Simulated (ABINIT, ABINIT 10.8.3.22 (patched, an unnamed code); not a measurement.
## A GW chain in ABINIT: AlP (F-43m)

Wanted: ground state, empty states, screening and self-energy for AlP (F-43m).

Main program and level: ABINIT 10.8.3.22 (patched build); PBE and many-body steps on it, plane waves.

The database entry behind the starting cell differs from later determinations by our own check (0.1 to 0.3 % short, probably kX units), so it need not match the best structure at ambient conditions.

## 1. The starting structure

Symmetry: F-43m, No. 216, cubic system. The conventional cell has a = 5.451 Å, b = 5.451 Å, c = 5.451 Å, α = 90.00°, β = 90.00°, γ = 90.00°. Al has 4 P at 2.36 Å nearest. P has 4 Al at 2.36 Å nearest. Farther neighbours are not listed.

The cell and positions come from the Crystallography Open Database and are kept as given unless a step says otherwise.

## 2. Ground state

This step: ABINIT 10.8.3.22 (patched build); DFT, PBE, plane waves, norm-conserving pseudopotentials.

The ground-state density comes first.

Contents of run.abi:

```
acell 3*1.0 Angstrom
rprim 
  -0.000000000000 2.725500000000 2.725500000000
  2.725500000000 -0.000000000000 2.725500000000
  2.725500000000 2.725500000000 -0.000000000000
ntypat 2
znucl 13 15
natom 2
typat 1 2
xred 
  0.000000000000 0.000000000000 0.000000000000
  0.250000000000 0.250000000000 0.250000000000
pp_dirpath "pseudos"
pseudos "Al.upf, P.upf"
ecut 18
ngkpt 6 6 6
nshiftk 1
shiftk 0 0 0
kptopt 1
chksymbreak 0
nband 9
occopt 1
tolvrs 1e-10
nstep 60
prtwf 0
optforces 0
optstress 0
indata_prefix "in"
outdata_prefix "out"
tmpdata_prefix "tmp"
```

Started as:

```bash
$ abinit run.abi > log
```

Numbers of over 12 decimals in the logs are rounded to 6 here.

The program printed:

```text
.Version 10.8.3.22 of ABINIT. v10.8.2 released Aug 2026.

 Symmetries : space group F-4 3 m (#216); Bravais cF (face-center cubic)
================================================================================
 Values of the parameters that define the memory need of the present run
     intxc =       0    ionmov =       0      iscf =       7    lmnmax =       6
     lnmax =       6     mgfft =      30  mpssoang =       3    mqgrid =    3001
     natom =       2  nloc_mem =       1    nspden =       1   nspinor =       1
    nsppol =       1      nsym =      24    n1xccc =    2501    ntypat =       2
    occopt =       1   xclevel =       2
-    mband =           9        mffmem =           1         mkmem =          16
       mpw =        1018          nfft =       27000          nkpt =          16
================================================================================
  Rough estimation (10% accuracy) of disk space for files :
================================================================================

--------------------------------------------------------------------------------
------------- Echo of variables that govern the present computation ------------
--------------------------------------------------------------------------------
 -outvars: echo values of preprocessed input variables --------
            acell      1.8897261259E+00  1.8897261259E+00  1.8897261259E+00 Bohr

      chksymbreak           0
             ecut      1.80000000E+01 Hartree
-          fftalg         112

              ixc     -101130
              kpt      0.00000000E+00  0.00000000E+00  0.00000000E+00
                       1.66666667E-01  0.00000000E+00  0.00000000E+00
                       3.33333333E-01  0.00000000E+00  0.00000000E+00
                       5.00000000E-01  0.00000000E+00  0.00000000E+00
                       1.66666667E-01  1.66666667E-01  0.00000000E+00
                       3.33333333E-01  1.66666667E-01  0.00000000E+00
                       5.00000000E-01  1.66666667E-01  0.00000000E+00
                      -3.33333333E-01  1.66666667E-01  0.00000000E+00
                      -1.66666667E-01  1.66666667E-01  0.00000000E+00
   [... 5 further rows ...]
                      -3.33333333E-01  3.33333333E-01  1.66666667E-01
                      -3.33333333E-01  5.00000000E-01  1.66666667E-01
         kptrlatt        6    0    0      0    6    0      0    0    6
          kptrlen      4.37030052E+01
P           mkmem          16
            natom           2
            nband           9
            ngfft          30      30      30
             nkpt          16
            nstep          60
             nsym          24
           ntypat           2
              occ      2.000000  2.000000  2.000000  2.000000  0.000000  0.000000
[...]
optforces           0
        optstress           0
            prtwf           0
            rprim     -0.0000000000E+00  2.7255000000E+00  2.7255000000E+00
[...]
spgroup         216

           tolvrs      1.00000000E-10

             xred      0.0000000000E+00  0.0000000000E+00  0.0000000000E+00
[...]
znucl       13.00000   15.00000

================================================================================

 chkinp: Checking input parameters for consistency.

================================================================================
== DATASET  1 ==================================================================
-   mpi_nproc: 1, omp_nthreads: -1 (-1 if OMP is not activated)

--- !DatasetInfo
iteration_state: {dtset: 1, }
dimensions: {natom: 2, nkpt: 16, mband: 9, nsppol: 1, nspinor: 1, nspden: 1, mpw: 1018, }
cutoff_energies: {ecut:  18.0, pawecutdg:  -1.0, }
electrons: {nelect:   8.00000000E+00, charge:   0.00000000E+00, occopt:   1.00000000E+00, tsmear:   1.00000000E-02, }

 Real(R)+Recip(G) space primitive vectors, cartesian coordinates (Bohr,Bohr^-1):
 R(1)=  0.0000000  5.1504486  5.1504486  G(1)= -0.0970789  0.0970789  0.0970789
 R(2)=  5.1504486  0.0000000  5.1504486  G(2)=  0.0970789 -0.0970789  0.0970789
 R(3)=  5.1504486  5.1504486  0.0000000  G(3)=  0.0970789  0.0970789 -0.0970789
 Unit cell volume ucvol=  2.7325314E+02 bohr^3
 Angles (23,13,12)=  6.00000000E+01  6.00000000E+01  6.00000000E+01 degrees

 getcut: wavevector=  0.0000  0.0000  0.0000  ngfft=  30  30  30
         ecut(hartree)=     18.000   => boxcut(ratio)=   2.15895

--- Pseudopotential description ------------------------------------------------
- Al Generated using ONCVPSP code by D. R. Hamann
- 13.00000   3.00000  171031                  znucl, zion, pspdat
12 -101130 2 -1 1876                          pspcod,pspxc,lmax,lloc,mmax
     nproj     2     2     2
  pspatm : epsatm=    4.08140545
         --- l  ekb(1:nproj) -->
[...]
pspatm: atomic psp has been read  and splines computed

- P Generated using ONCVPSP code by D. R. Hamann
- 15.00000   5.00000  171031                  znucl, zion, pspdat
12 -101130 2 -1 1298                          pspcod,pspxc,lmax,lloc,mmax
     nproj     2     2     2
  pspatm : epsatm=    8.05910421
         --- l  ekb(1:nproj) -->
[...]
2   -3.154982   -0.827415
 pspatm: atomic psp has been read  and splines computed

   9.71240773E+01                                ecore*ucvol(ha*bohr**3)
--------------------------------------------------------------------------------

_setup2: Arith. and geom. avg. npw (full set) are     998.069     998.024

================================================================================

--- !BeginCycle
iteration_state: {dtset: 1, }
solver: {iscf: 7, nstep: 60, nline: 4, wfoptalg: 0, }
tolerances: {tolvrs: 1.00E-10, }

     iter   Etot(hartree)      deltaE(h)  residm     vres2
 ETOT  1  -9.271679    -9.272E+00 3.881E-02 3.343E+01
 ETOT  2  -9.287571    -1.589E-02 9.915E-04 1.621E+00
 ETOT  3  -9.288072    -5.006E-04 4.627E-04 1.431E-02
 ETOT  4  -9.288074    -2.080E-06 2.380E-04 1.172E-03
 ETOT  5  -9.288074    -1.223E-07 1.187E-04 5.001E-05
 ETOT  6  -9.288074    -4.239E-09 7.577E-05 2.240E-07
 ETOT  7  -9.288074    -1.671E-11 4.397E-05 2.042E-09
 ETOT  8  -9.288074    -8.527E-14 2.782E-05 6.756E-11

 At SCF step    8       vres2   =  6.76E-11 < tolvrs=  1.00E-10 =>converged.

--- !ResultsGS
iteration_state: {dtset: 1, }
comment   : Summary of ground state results
lattice_vectors:
- [ -0.0000000,   5.1504486,   5.1504486, ]
- [  5.1504486,  -0.0000000,   5.1504486, ]
- [  5.1504486,   5.1504486,  -0.0000000, ]
lattice_lengths: [   7.28383,    7.28383,    7.28383, ]
lattice_angles: [ 60.000,  60.000,  60.000, ] # degrees, (23, 13, 12)
lattice_volume:   2.7325314E+02
convergence: {deltae: -8.527E-14, res2:  6.756E-11, residm:  2.782E-05, diffor:  0.000E+00, }
etotal    :  -9.28807401E+00
entropy   :   0.00000000E+00
fermie    :   1.42408811E-01
cartesian_stress_tensor: null
pressure_GPa: null
xred      :
- [  0.0000E+00,   0.0000E+00,   0.0000E+00, Al]
- [  2.5000E-01,   2.5000E-01,   2.5000E-01,  P]
cartesian_forces: null
force_length_stats: {min: null, max: null, mean: null, }

 Integrated electronic density in atomic spheres:
 ------------------------------------------------
 Atom  Sphere_radius  Integrated_density
    1        2.00000          0.91813599
    2        2.00000          2.85480470
================================================================================

 ----iterations are completed or convergence reached----

 Mean square residual over all n,k,spin=   31.492E-08; max=  27.815E-06
 reduced coordinates (array xred) for    2 atoms
       0.000000000000      0.000000000000      0.000000000000
       0.250000000000      0.250000000000      0.250000000000
 rms dE/dt=  0.0000E+00; max dE/dt=  0.0000E+00; dE/dt below (all hartree)
    1       0.000000000000      0.000000000000      0.000000000000
    2       0.000000000000      0.000000000000      0.000000000000

 cartesian coordinates (angstrom) at end:
    1      0.000000     0.000000     0.000000
    2      1.362750     1.362750     1.362750
 length scales=  1.889726125908  1.889726125908  1.889726125908 bohr
              =  1.000000000000  1.000000000000  1.000000000000 angstroms
 prteigrs : about to open file out_EIG
 Fermi (or HOMO) energy (hartree) =   0.14241   Average Vxc (hartree)=  -0.33362
 Eigenvalues (hartree) for nkpt=  16  k points:
 kpt#   1, nband=  9, wtk=  0.00463, kpt=  0.0000  0.0000  0.0000 (reduced coord)
  -0.28161    0.14241    0.14241    0.14241    0.26461    0.31015    0.31015    0.31015
   0.46655
 prteigrs : prtvol=0 or 1, do not print more k-points.

--- !EnergyTerms
iteration_state     : {dtset: 1, }
comment             : Components of total free energy in Hartree
kinetic             :  3.40239808233159E+00
hartree             :  9.20108681605151E-01
xc                  : -3.15384242951164E+00
Ewald energy        : -8.73435525365249E+00
psp_core            :  3.55436275216982E-01
local_psp           : -3.48632771492101E+00
non_local_psp       :  1.40850834628930E+00
total_energy        : -9.28807401264212E+00
total_energy_eV     : -2.52741369439263E+02
band_energy         : -1.71170879024170E-01

== END DATASET(S) ==============================================================
================================================================================

 -outvars: echo values of variables after computation  --------
           etotal     -9.2880740126E+00
            nband           9
             nkpt          16
          spgroup         216
 [... the other variables as echoed above ...]

 Calculation completed.
```

It took 4 s on 1 MPI rank of Arm Neoverse V2, shared host; peak memory 0.06 GiB.

This step gave:

* total energy: -252.7414 eV
* gap: 1.564 eV
* k of the valence top: 0, 0, 0
* k of the conduction bottom: 0.5, 0.5, 0
* least direct gap: 3.325 eV

The gap is indirect, with the least direct gap 1.76 eV higher.

[end of part 1 of 3]

[Paths, hosts, dates, memory and timing lines, banners, echoed tables and standing remarks are left out of the program output.]

[Logs are printed without paths, hosts, clocks, repeated set-up lines and the standing remarks that a program may print on its own settings, such as how far it seeks lower states.]

[Runs of the session that timed out or met a known fault of the program may be left out.]

[Hosts, paths, dates, database ids (printed as entryN), source tags and the programs' standing remarks are cut or masked in the printed files.]

[G0W0 gaps are taken among the corrected bands and points alone; a level outside them can change the order at an edge.]

[Where the unnamed code stands beside ABINIT at settings called matched, ABINIT's density can come from a denser mesh and the files from another edition; pairs whose starting gaps differed by over 0.03 eV were left out, so agreement reads better than it is.]
